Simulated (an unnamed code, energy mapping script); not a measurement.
# EuAl4: J from the energies of magnetic orders, part 2 of 3

Aim: the exchange couplings of EuAl4 from the energies of a few collinear orders, and the ordering temperature that they give.

PBE with U = 6 eV on Eu f, ortho-atomic projectors; plane waves, U on orthogonalised atomic orbitals unless named otherwise, collinear spin, no spin–orbit coupling.

So far. Step 4 (Parallel start in cell A (10 atoms)): The run ends ferromagnetic.

### Step 5. Run 2 (compensated +−; cell A, 10 atoms)

This order reverses 2 of the 4 neighbours at 4.34 Å, 4 of the 4 neighbours at 6.13 Å and 4 of the 8 neighbours at 6.38 Å, counted for an average magnetic atom.

File input.yaml:

```yaml
crystal:
  lattice:
    - [4.3358721, 0.0, 0.0]
    - [-2.16793605, 2.16793605, 5.59596076]
    - [0.0, -8.6717442, 0.0]
  atoms:
    - { symbol: Eu, position: [0.0, 0.0, 0.5], spin: 7.0 }
    - { symbol: Eu, position: [0.0, 0.0, 0.0], spin: -7.0 }
    - { symbol: Al, position: [0.25, 0.5, 0.375] }
    - { symbol: Al, position: [0.25, 0.5, 0.875] }
    - { symbol: Al, position: [0.75, 0.5, 0.625] }
    - { symbol: Al, position: [0.75, 0.5, 0.125] }
    - { symbol: Al, position: [0.61421814, 0.22843628, 0.80710907] }
    - { symbol: Al, position: [0.61421814, 0.22843628, 0.30710907] }
    - { symbol: Al, position: [0.38578186, 0.77156372, 0.69289093] }
    - { symbol: Al, position: [0.38578186, 0.77156372, 0.19289093] }
magnetization:
  spin_polarized: true
kpoints:
  mp_grid: { grid: [8, 8, 4] }
hamiltonian:
  xc: pbe
  hubbard:
    sites:
      - { species: Eu, l: f, u_eff: 6.0 }
      - { site: 0, l: f, u_eff: 6.0, starting_ns: [{ spin: up, occupation_matrix: eu1_major }, { spin: down, occupation_matrix: eu1_minor }] }
      - { site: 1, l: f, u_eff: 6.0, starting_ns: [{ spin: up, occupation_matrix: eu1_minor }, { spin: down, occupation_matrix: eu1_major }] }
    projectors: ortho-atomic
    occupation_matrices:
      eu1_major:
        matrix:
          - [0.993, 0.0, 0.0, 0.0, 0.0, 0.0, 0.0]
          - [0.0, 0.99, 0.0, 0.0, 0.0, 0.0, 0.0]
          - [0.0, 0.0, 0.99, 0.0, 0.0, 0.0, 0.0]
          - [0.0, 0.0, 0.0, 0.992, 0.0, 0.0, 0.0]
          - [0.0, 0.0, 0.0, 0.0, 0.985, 0.0, 0.0]
          - [0.0, 0.0, 0.0, 0.0, 0.0, 0.99, 0.0]
          - [0.0, 0.0, 0.0, 0.0, 0.0, 0.0, 0.99]
      eu1_minor:
        matrix:
          - [0.001, 0.0, 0.0, 0.0, 0.0, 0.0, 0.0]
          - [0.0, 0.001, 0.0, 0.0, 0.0, 0.0, 0.0]
          - [0.0, 0.0, 0.001, 0.0, 0.0, 0.0, 0.0]
          - [0.0, 0.0, 0.0, 0.001, 0.0, 0.0, 0.0]
          - [0.0, 0.0, 0.0, 0.0, 0.002, 0.0, 0.0]
          - [0.0, 0.0, 0.0, 0.0, 0.0, 0.001, 0.0]
          - [0.0, 0.0, 0.0, 0.0, 0.0, 0.0, 0.001]
scf:
  occupations: { method: fermi_dirac, width: 0.1 }
output:
  eigenvalues: true
  write_density: true
  write_potential: true
  elf: true
  volumetric_format: npy
```

Run with:

```bash
dft run input.yaml --threads 4 --pin off --max-ram 8192MiB --backend cpu --events-out ev --progress --plain --runs-dir out
```

Numbers of over 12 decimals in the logs are rounded to 6 here.

Output:

```text
[...]
Crystal: 10 atoms, lattice volume = 210.406 Å³
Basis set: ecut = 420 eV, 4115 PW (Γ)
Bands: 46, of which v1, the nominal top of the filled ones, is band 29 counted from 1 (28 counted from 0)
Symmetry: 4 space group operations
[...]
k-points: 78 of 256
[...]
Starting moments: Σ|m| = 14 μB on 2 of 10 sites
Starting magnetic order: antiferromagnet; a translation exchanges its spin sublattices: spin-degenerate at every k-point
[...]
SCF iter   1: F=—  HF=-21831.458293 eV  |F-HF|=—  |Δ(HF+E_count)|=         —  Δρ=1.77e-1 (↑1.77e-1 ↓1.77e-1)  dr2=5.37e0  dr2_m=5.89e1  M=0.000 μB ∫|m|=15.065 μB  β_m=1.00  ethr=3.10e-3  ⟨swp⟩=8.1  Hψ=19837  notcnv=0  defer=42
[...]
SCF iter  13: F=-21835.097224 eV  HF=-21835.097224 eV  |F-HF|=1.63e-9  |Δ(HF+E_count)|=   9.61e-8  Δρ=1.29e-6 (↑1.29e-6 ↓1.29e-6)  dr2=1.15e-8  dr2_m=8.19e-10  M=0.000 μB ∫|m|=14.396 μB  ethr=1.72e-10  ⟨swp⟩=22.3  Hψ=28558  notcnv=0
SCF 1 converged in 13 iterations: F = -21835.097224 eV  dr2 = 1.15e-8
[...]
SCF converged after 13 iterations
Magnetization: 0.0000 μB (29.0000 up, 29.0000 down)
Absolute magnetization: 14.3990 μB (∫|ρ↑−ρ↓|, with the PAW one-centre terms)
[...]
Per-site moments (μB) at R_I (Å): [(6.932747, 1.370220), (-6.932747, 1.370220), (-0.00332746, 1.092098), (0.00332746, 1.092098), (-0.00332746, 1.092098), (0.00332746, 1.092098), (-0.000565269, 1.054614), (0.000565269, 1.054614), (0.000565269, 1.054614), (-0.000565269, 1.054614)]
Free energy (F): -21835.097224 eV
[...]
Internal energy: -21835.001000 eV  (E = F + TS)
E sigma→0 (E₀):  -21835.049112 eV
Entropy (-TS):   -0.096224 eV (-9.622 meV/atom)
Fermi energy:    8.509450 eV
[...]
--- Specified on-site occupations, and those of the state reported ---
  electrons in the specified blocks: 13.8760 specified, 13.8787 found
[...]
--- Band table (eV; the first three rows and the last of 156) ---
  k-point 0 ↑: bands = [... 25 lower, 7.4837, 7.8672, 7.9088, 8.1677, 8.2001, 9.0859, 9.0974, 9.1096, ... 13 higher]
  k-point 1 ↑: bands = [... 25 lower, 7.0384, 7.4388, 8.0930, 8.1097, 8.5357, 8.8249, 9.3232, 9.5145, ... 13 higher]
  k-point 2 ↑: bands = [... 25 lower, 6.7979, 6.8631, 8.2184, 8.2989, 8.4203, 8.4500, 9.7802, 10.1221, ... 13 higher]
  k-point 77 ↓: bands = [... 25 lower, 6.4553, 6.5182, 6.7727, 6.8409, 9.1002, 9.2042, 9.6717, 9.7724, ... 13 higher]
Occupation matrices written to <dir>
```

Run time: 22 s. Hardware: 4 threads of Arm Neoverse V2, shared host; peak memory 1.5 GiB.

Spin moment in the sphere by atom:

```csv
atom,spin moment in the sphere (μB)
Eu1,6.93
Eu2,-6.93
Al3,0.00
Al4,0.00
Al5,0.00
Al6,0.00
Al7,0.00
Al8,0.00
Al9,0.00
Al10,0.00
```

The run ends antiferromagnetic, 2.15 meV a magnetic atom above the parallel order of its cell (energies taken at zero occupation width, not the printed F).

Spin density in the ac plane at fractional y = 0.500, with atoms of Al within 0.2 Å of it.

Ten even steps from '_' (-1.44 × 1e-3 e/Å³) to '@' (1.44 × 1e-3 e/Å³), each cell a mean:
```
##%%@@@@@@@@%%######%%######
##############**************
****++++++********++++++****
**++++++++++++**************
++--::::::--==++**########**
==::..____..--++##%%@@@@%%**
==::......::--++**%%%%%%##**
----::::::----==++++++++++++
------------------========--
--------------::::------::::
::----::::----::............
::::..____..::::..______..::
::..________..::::::..::::::
::::::::::::::--------------
----======--------======----
--============--------------
==**######**++==--::::::::--
++##%%@@@@%%**==::..____..--
++##%%%%%%##**==--......::--
****######****++============
******************++++++++**
**************####******####
##****####****##%%%%%%%%%%%%
####%%@@@@%%####%%@@@@@@%%##
```
Columns run along a (4.3 Å), rows up along c (8.7 Å). Atoms in or near the plane, at fractional coordinates: Al at (0.25, 0.38), Al at (0.25, 0.88), Al at (0.75, 0.62), Al at (0.75, 0.12).

ELF in the ac plane at fractional y = 0.500, with atoms of Al within 0.2 Å of it. It is the smooth field of the valence electrons, not physical close to the nuclei.

Values, 24 rows by 14 columns, each cell a mean:
```
0.58 0.59 0.50 0.39 0.42 0.54 0.60 0.57 0.54 0.52 0.52 0.52 0.52 0.54
0.58 0.45 0.15 0.08 0.08 0.26 0.52 0.57 0.50 0.44 0.40 0.41 0.46 0.53
0.56 0.31 0.07 0.22 0.18 0.10 0.42 0.57 0.49 0.39 0.34 0.36 0.43 0.52
0.57 0.37 0.08 0.14 0.10 0.16 0.46 0.57 0.50 0.41 0.37 0.38 0.44 0.52
0.59 0.55 0.34 0.20 0.23 0.43 0.58 0.57 0.52 0.48 0.46 0.47 0.49 0.53
0.57 0.59 0.58 0.55 0.56 0.59 0.58 0.56 0.56 0.57 0.57 0.57 0.57 0.56
0.57 0.54 0.52 0.52 0.52 0.52 0.54 0.58 0.59 0.50 0.39 0.42 0.54 0.60
0.57 0.50 0.44 0.40 0.41 0.46 0.53 0.58 0.45 0.15 0.08 0.09 0.26 0.52
0.57 0.49 0.39 0.34 0.36 0.43 0.52 0.56 0.31 0.07 0.23 0.17 0.10 0.42
0.57 0.50 0.41 0.37 0.38 0.44 0.52 0.57 0.37 0.08 0.13 0.10 0.16 0.46
0.57 0.52 0.48 0.46 0.47 0.49 0.53 0.59 0.55 0.34 0.20 0.23 0.43 0.58
0.56 0.56 0.57 0.57 0.57 0.57 0.56 0.57 0.59 0.58 0.55 0.56 0.59 0.58
0.58 0.59 0.50 0.39 0.42 0.54 0.60 0.57 0.54 0.52 0.52 0.52 0.52 0.54
0.58 0.45 0.15 0.08 0.08 0.26 0.52 0.57 0.50 0.44 0.40 0.41 0.46 0.53
0.56 0.31 0.07 0.22 0.18 0.10 0.42 0.57 0.49 0.39 0.34 0.36 0.43 0.52
0.57 0.37 0.08 0.14 0.10 0.16 0.46 0.57 0.50 0.41 0.37 0.38 0.44 0.52
0.59 0.55 0.34 0.20 0.23 0.43 0.58 0.57 0.52 0.48 0.46 0.47 0.49 0.53
0.57 0.59 0.58 0.55 0.56 0.59 0.58 0.56 0.56 0.57 0.57 0.57 0.57 0.56
0.57 0.54 0.52 0.52 0.52 0.52 0.54 0.58 0.59 0.50 0.39 0.42 0.54 0.60
0.57 0.50 0.44 0.40 0.41 0.46 0.53 0.58 0.45 0.15 0.08 0.09 0.26 0.52
0.57 0.49 0.39 0.34 0.36 0.43 0.52 0.56 0.31 0.07 0.23 0.17 0.10 0.42
0.57 0.50 0.41 0.37 0.38 0.44 0.52 0.57 0.37 0.08 0.13 0.10 0.16 0.46
0.57 0.52 0.48 0.46 0.47 0.49 0.53 0.59 0.55 0.34 0.20 0.23 0.43 0.58
0.56 0.56 0.57 0.57 0.57 0.57 0.56 0.57 0.59 0.58 0.55 0.56 0.59 0.58
```
Columns run along a (4.3 Å), rows up along c (8.7 Å). Atoms in or near the plane, at fractional coordinates: Al at (0.25, 0.38), Al at (0.25, 0.88), Al at (0.75, 0.62), Al at (0.75, 0.12).

### Step 6. Run 3 (parallel; cell B, 10 atoms)

A new cell needs its own zero of energy.

This run holds the same structure in another cell (a 4.336 → 6.132 Å, b 6.381 → 6.132 Å, c 8.672 → 6.381 Å, α 109.9 → 90.0°, β 90.0 → 118.7°, γ 109.9 → 90.0°).

File input.yaml:

```yaml
crystal:
  lattice:
    - [-4.3358721, 4.3358721, 0.0]
    - [4.3358721, 4.3358721, 0.0]
    - [2.16793605, -2.16793605, -5.59596076]
  atoms:
    - { symbol: Eu, position: [0.0, 0.0, 0.0], spin: 7.0 }
    - { symbol: Eu, position: [0.5, 0.5, 0.0], spin: 7.0 }
    - { symbol: Al, position: [0.0, 0.25, 0.5] }
    - { symbol: Al, position: [0.5, 0.75, 0.5] }
    - { symbol: Al, position: [0.5, 0.25, 0.5] }
    - { symbol: Al, position: [0.0, 0.75, 0.5] }
    - { symbol: Al, position: [0.38578186, 0.0, 0.77156372] }
    - { symbol: Al, position: [0.88578186, 0.5, 0.77156372] }
    - { symbol: Al, position: [0.61421814, 0.0, 0.22843628] }
    - { symbol: Al, position: [0.11421814, 0.5, 0.22843628] }
magnetization:
  spin_polarized: true
kpoints:
  mp_grid: { grid: [6, 5, 6] }
hamiltonian:
  xc: pbe
  hubbard:
    sites:
      - { species: Eu, l: f, u_eff: 6.0 }
      - { site: 0, l: f, u_eff: 6.0, starting_ns: [{ spin: up, occupation_matrix: eu1_major }, { spin: down, occupation_matrix: eu1_minor }] }
      - { site: 1, l: f, u_eff: 6.0, starting_ns: [{ spin: up, occupation_matrix: eu1_major }, { spin: down, occupation_matrix: eu1_minor }] }
    projectors: ortho-atomic
    occupation_matrices:
      eu1_major:
        matrix:
          - [0.993, 0.0, 0.0, 0.0, 0.0, 0.0, 0.0]
          - [0.0, 0.99, 0.0, 0.0, 0.0, 0.0, 0.0]
          - [0.0, 0.0, 0.99, 0.0, 0.0, 0.0, 0.0]
          - [0.0, 0.0, 0.0, 0.992, 0.0, 0.0, 0.0]
          - [0.0, 0.0, 0.0, 0.0, 0.985, 0.0, 0.0]
          - [0.0, 0.0, 0.0, 0.0, 0.0, 0.99, 0.0]
          - [0.0, 0.0, 0.0, 0.0, 0.0, 0.0, 0.99]
      eu1_minor:
        matrix:
          - [0.001, 0.0, 0.0, 0.0, 0.0, 0.0, 0.0]
          - [0.0, 0.001, 0.0, 0.0, 0.0, 0.0, 0.0]
          - [0.0, 0.0, 0.001, 0.0, 0.0, 0.0, 0.0]
          - [0.0, 0.0, 0.0, 0.001, 0.0, 0.0, 0.0]
          - [0.0, 0.0, 0.0, 0.0, 0.002, 0.0, 0.0]
          - [0.0, 0.0, 0.0, 0.0, 0.0, 0.001, 0.0]
          - [0.0, 0.0, 0.0, 0.0, 0.0, 0.0, 0.001]
scf:
  occupations: { method: fermi_dirac, width: 0.1 }
output:
  eigenvalues: true
```

Output:

```text
[...]
Crystal: 10 atoms, lattice volume = 210.406 Å³
Basis set: ecut = 420 eV, 4141 PW (Γ)
Bands: 46, of which v1, the nominal top of the filled ones, is band 29 counted from 1 (28 counted from 0)
Symmetry: 16 space group operations
[...]
k-points: 39 of 180
[...]
Starting moments: Σ|m| = 14 μB on 2 of 10 sites
[...]
k-point 0 ↑: bands = [... 25 lower, 6.3750, 6.4066, 6.4074, 6.4298, 6.4323, 6.4346, 6.4374, 6.4498, ... 13 higher]
  k-point 1 ↑: bands = [... 25 lower, 6.3748, 6.4324, 6.4356, 6.4367, 6.4550, 6.4593, 6.4683, 6.5172, ... 13 higher]
  k-point 2 ↑: bands = [... 25 lower, 6.3755, 6.4323, 6.4324, 6.4380, 6.4558, 6.4675, 6.6241, 6.7054, ... 13 higher]
  k-point 38 ↓: bands = [... 25 lower, 9.7945, 10.0219, 10.0871, 10.2285, 10.6573, 11.1604, 11.7673, 12.1817, ... 13 higher]
Occupation matrices written to <dir>
[key lines of the parts left out:]
SCF converged after 13 iterations
Magnetization: 14.0857 μB (36.0429 up, 21.9571 down)
Free energy (F): -21835.087345 eV
Fermi energy:    8.499359 eV
```

Elapsed: 23 s, on 4 threads; peak memory 1.1 GiB.

The run ends ferromagnetic. For each magnetic atom its energy differs from the parallel run of the first cell by 9.17 meV, an error that one common reference would have brought in.

### Step 7. Compensated +− start in cell B (10 atoms)

This order reverses 4 of the 4 neighbours at 4.34 Å, 0 of the 4 neighbours at 6.13 Å and 4 of the 8 neighbours at 6.38 Å, counted for an average magnetic atom.

Changes to input.yaml since step 6:

```diff
@@ -7,3 +7,3 @@
     - { symbol: Eu, position: [0.0, 0.0, 0.0], spin: 7.0 }
-    - { symbol: Eu, position: [0.5, 0.5, 0.0], spin: 7.0 }
+    - { symbol: Eu, position: [0.5, 0.5, 0.0], spin: -7.0 }
     - { symbol: Al, position: [0.0, 0.25, 0.5] }
@@ -26,3 +26,3 @@
       - { site: 0, l: f, u_eff: 6.0, starting_ns: [{ spin: up, occupation_matrix: eu1_major }, { spin: down, occupation_matrix: eu1_minor }] }
-      - { site: 1, l: f, u_eff: 6.0, starting_ns: [{ spin: up, occupation_matrix: eu1_major }, { spin: down, occupation_matrix: eu1_minor }] }
+      - { site: 1, l: f, u_eff: 6.0, starting_ns: [{ spin: up, occupation_matrix: eu1_minor }, { spin: down, occupation_matrix: eu1_major }] }
     projectors: ortho-atomic
```

Output:

```text
[...]
Crystal: 10 atoms, lattice volume = 210.406 Å³
Basis set: ecut = 420 eV, 4141 PW (Γ)
Bands: 46, of which v1, the nominal top of the filled ones, is band 29 counted from 1 (28 counted from 0)
Symmetry: 8 space group operations
[...]
k-points: 39 of 180
[...]
Starting moments: Σ|m| = 14 μB on 2 of 10 sites
[...]
k-point 0 ↑: bands = [... 25 lower, 6.4322, 6.4509, 7.5021, 7.9330, 9.0581, 9.0922, 9.1108, 9.2552, ... 13 higher]
  k-point 1 ↑: bands = [... 25 lower, 6.4666, 6.4694, 7.0495, 8.3450, 8.6108, 8.7830, 9.1517, 9.1670, ... 13 higher]
  k-point 2 ↑: bands = [... 25 lower, 6.5940, 6.6476, 6.7903, 8.2225, 8.4251, 9.2830, 9.2956, 9.6706, ... 13 higher]
  k-point 38 ↓: bands = [... 25 lower, 7.0849, 7.2057, 7.5559, 8.0746, 8.9926, 9.1932, 9.4307, 9.7540, ... 13 higher]
Occupation matrices written to <dir>
[key lines of the parts left out:]
SCF converged after 17 iterations
Magnetization: -0.0000 μB (29.0000 up, 29.0000 down)
Free energy (F): -21835.086740 eV
Fermi energy:    8.498419 eV
```

The job ended after 25 s (4 threads; peak memory 1.1 GiB; 99 s of CPU time).

The run ends antiferromagnetic, 0.04 meV a magnetic atom above the parallel order of its cell (energies taken at zero occupation width, not the printed F).

### Step 8. Order 5: parallel, cell C of 10 atoms

The parallel order again, as the reference for this cell.

This run holds the same structure in another cell (a 6.132 → 4.336 Å, b 6.132 → 4.336 Å, c 6.381 → 11.192 Å, β 118.7 → 90.0°).

File input.yaml:

```yaml
crystal:
  lattice:
    - [0.0, -4.3358721, 0.0]
    - [-4.3358721, 0.0, 0.0]
    - [0.0, 0.0, -11.19192152]
  atoms:
    - { symbol: Eu, position: [0.5, 0.5, 0.5], spin: 7.0 }
    - { symbol: Eu, position: [0.0, 0.0, 0.0], spin: 7.0 }
    - { symbol: Al, position: [0.0, 0.5, 0.25] }
    - { symbol: Al, position: [0.5, 0.0, 0.75] }
    - { symbol: Al, position: [0.5, 0.0, 0.25] }
    - { symbol: Al, position: [0.0, 0.5, 0.75] }
    - { symbol: Al, position: [0.5, 0.5, 0.88578186] }
    - { symbol: Al, position: [0.0, 0.0, 0.38578186] }
    - { symbol: Al, position: [0.5, 0.5, 0.11421814] }
    - { symbol: Al, position: [0.0, 0.0, 0.61421814] }
magnetization:
  spin_polarized: true
kpoints:
  mp_grid: { grid: [7, 7, 3] }
hamiltonian:
  xc: pbe
  hubbard:
    sites:
      - { species: Eu, l: f, u_eff: 6.0 }
      - { site: 0, l: f, u_eff: 6.0, starting_ns: [{ spin: up, occupation_matrix: eu1_major }, { spin: down, occupation_matrix: eu1_minor }] }
      - { site: 1, l: f, u_eff: 6.0, starting_ns: [{ spin: up, occupation_matrix: eu1_major }, { spin: down, occupation_matrix: eu1_minor }] }
    projectors: ortho-atomic
    occupation_matrices:
      eu1_major:
        matrix:
          - [0.993, 0.0, 0.0, 0.0, 0.0, 0.0, 0.0]
          - [0.0, 0.99, 0.0, 0.0, 0.0, 0.0, 0.0]
          - [0.0, 0.0, 0.99, 0.0, 0.0, 0.0, 0.0]
          - [0.0, 0.0, 0.0, 0.992, 0.0, 0.0, 0.0]
          - [0.0, 0.0, 0.0, 0.0, 0.985, 0.0, 0.0]
          - [0.0, 0.0, 0.0, 0.0, 0.0, 0.99, 0.0]
          - [0.0, 0.0, 0.0, 0.0, 0.0, 0.0, 0.99]
      eu1_minor:
        matrix:
          - [0.001, 0.0, 0.0, 0.0, 0.0, 0.0, 0.0]
          - [0.0, 0.001, 0.0, 0.0, 0.0, 0.0, 0.0]
          - [0.0, 0.0, 0.001, 0.0, 0.0, 0.0, 0.0]
          - [0.0, 0.0, 0.0, 0.001, 0.0, 0.0, 0.0]
          - [0.0, 0.0, 0.0, 0.0, 0.002, 0.0, 0.0]
          - [0.0, 0.0, 0.0, 0.0, 0.0, 0.001, 0.0]
          - [0.0, 0.0, 0.0, 0.0, 0.0, 0.0, 0.001]
scf:
  occupations: { method: fermi_dirac, width: 0.1 }
output:
  eigenvalues: true
```

Output:

```text
[...]
Crystal: 10 atoms, lattice volume = 210.406 Å³
Basis set: ecut = 420 eV, 4133 PW (Γ)
Bands: 46, of which v1, the nominal top of the filled ones, is band 29 counted from 1 (28 counted from 0)
Symmetry: 32 space group operations
[...]
k-points: 20 of 147
[...]
Starting moments: Σ|m| = 14 μB on 2 of 10 sites
[...]
k-point 0 ↑: bands = [... 25 lower, 6.4056, 6.4056, 6.4273, 6.4290, 6.4357, 6.7926, 6.7926, 7.5587, ... 13 higher]
  k-point 1 ↑: bands = [... 25 lower, 6.4340, 6.4566, 6.5171, 6.5171, 6.6210, 6.7061, 6.7061, 6.8264, ... 13 higher]
  k-point 2 ↑: bands = [... 25 lower, 6.4064, 6.4153, 6.4184, 6.4284, 6.5056, 6.8108, 7.1932, 7.2196, ... 13 higher]
  k-point 19 ↓: bands = [... 25 lower, 10.3993, 10.9758, 11.0506, 11.1888, 11.2920, 13.4895, 13.5453, 13.9387, ... 13 higher]
Occupation matrices written to <dir>
[key lines of the parts left out:]
SCF converged after 15 iterations
Magnetization: 14.0998 μB (36.0499 up, 21.9501 down)
Free energy (F): -21835.111708 eV
Fermi energy:    8.477821 eV
```

Wall time 13 s (4 threads); peak memory 0.82 GiB; 44 s of CPU time.

The run ends ferromagnetic. For each magnetic atom its energy differs from the parallel run of the first cell by -5.23 meV, an error that one common reference would have brought in.

### Step 9. Order 6: compensated +−, cell C of 10 atoms

This order reverses 0 of the 4 neighbours at 4.34 Å, 0 of the 4 neighbours at 6.13 Å and 8 of the 8 neighbours at 6.38 Å, counted for an average magnetic atom.

Changes to input.yaml since step 8:

```diff
@@ -7,3 +7,3 @@
     - { symbol: Eu, position: [0.5, 0.5, 0.5], spin: 7.0 }
-    - { symbol: Eu, position: [0.0, 0.0, 0.0], spin: 7.0 }
+    - { symbol: Eu, position: [0.0, 0.0, 0.0], spin: -7.0 }
     - { symbol: Al, position: [0.0, 0.5, 0.25] }
@@ -26,3 +26,3 @@
       - { site: 0, l: f, u_eff: 6.0, starting_ns: [{ spin: up, occupation_matrix: eu1_major }, { spin: down, occupation_matrix: eu1_minor }] }
-      - { site: 1, l: f, u_eff: 6.0, starting_ns: [{ spin: up, occupation_matrix: eu1_major }, { spin: down, occupation_matrix: eu1_minor }] }
+      - { site: 1, l: f, u_eff: 6.0, starting_ns: [{ spin: up, occupation_matrix: eu1_minor }, { spin: down, occupation_matrix: eu1_major }] }
     projectors: ortho-atomic
```

Output:

```text
[...]
Crystal: 10 atoms, lattice volume = 210.406 Å³
Basis set: ecut = 420 eV, 4133 PW (Γ)
Bands: 46, of which v1, the nominal top of the filled ones, is band 29 counted from 1 (28 counted from 0)
Symmetry: 16 space group operations
[...]
k-points: 20 of 147
[...]
Starting moments: Σ|m| = 14 μB on 2 of 10 sites
[...]
k-point 0 ↑: bands = [... 25 lower, 7.4878, 7.6082, 7.9356, 8.1026, 9.0971, 9.1071, 9.1071, 9.3620, ... 13 higher]
  k-point 1 ↑: bands = [... 25 lower, 6.7922, 7.0682, 8.2829, 8.5834, 8.7733, 9.1409, 9.1409, 9.3106, ... 13 higher]
  k-point 2 ↑: bands = [... 25 lower, 7.3600, 7.6995, 8.2018, 8.3809, 8.7170, 9.1621, 9.3283, 9.4909, ... 13 higher]
  k-point 19 ↓: bands = [... 25 lower, 6.4437, 6.4635, 6.4884, 6.4889, 8.4574, 8.8028, 9.8754, 10.2781, ... 13 higher]
Occupation matrices written to <dir>
[key lines of the parts left out:]
SCF converged after 17 iterations
Magnetization: 0.0000 μB (29.0000 up, 29.0000 down)
Free energy (F): -21835.114516 eV
Fermi energy:    8.469886 eV
```

It took 12 s on 4 threads; peak memory 0.86 GiB.

The run ends antiferromagnetic, 1.67 meV a magnetic atom below the parallel order of its cell (energies taken at zero occupation width, not the printed F).

(Continued in part 3 of 3.)

[Logs and program files are shortened in this print: banners, set-up blocks, solver, clock and traceback lines can be left out without a mark of their own.]

[Logs are printed without paths, hosts, clocks, repeated set-up lines and the standing remarks that a program may print on its own settings, such as how far it seeks lower states.]

[Hosts, paths, dates, database ids (printed as entryN), source tags and the programs' standing remarks are cut or masked in the printed files.]

[Where a cell is said to come from a database of computed structures, the database is the Materials Project.]
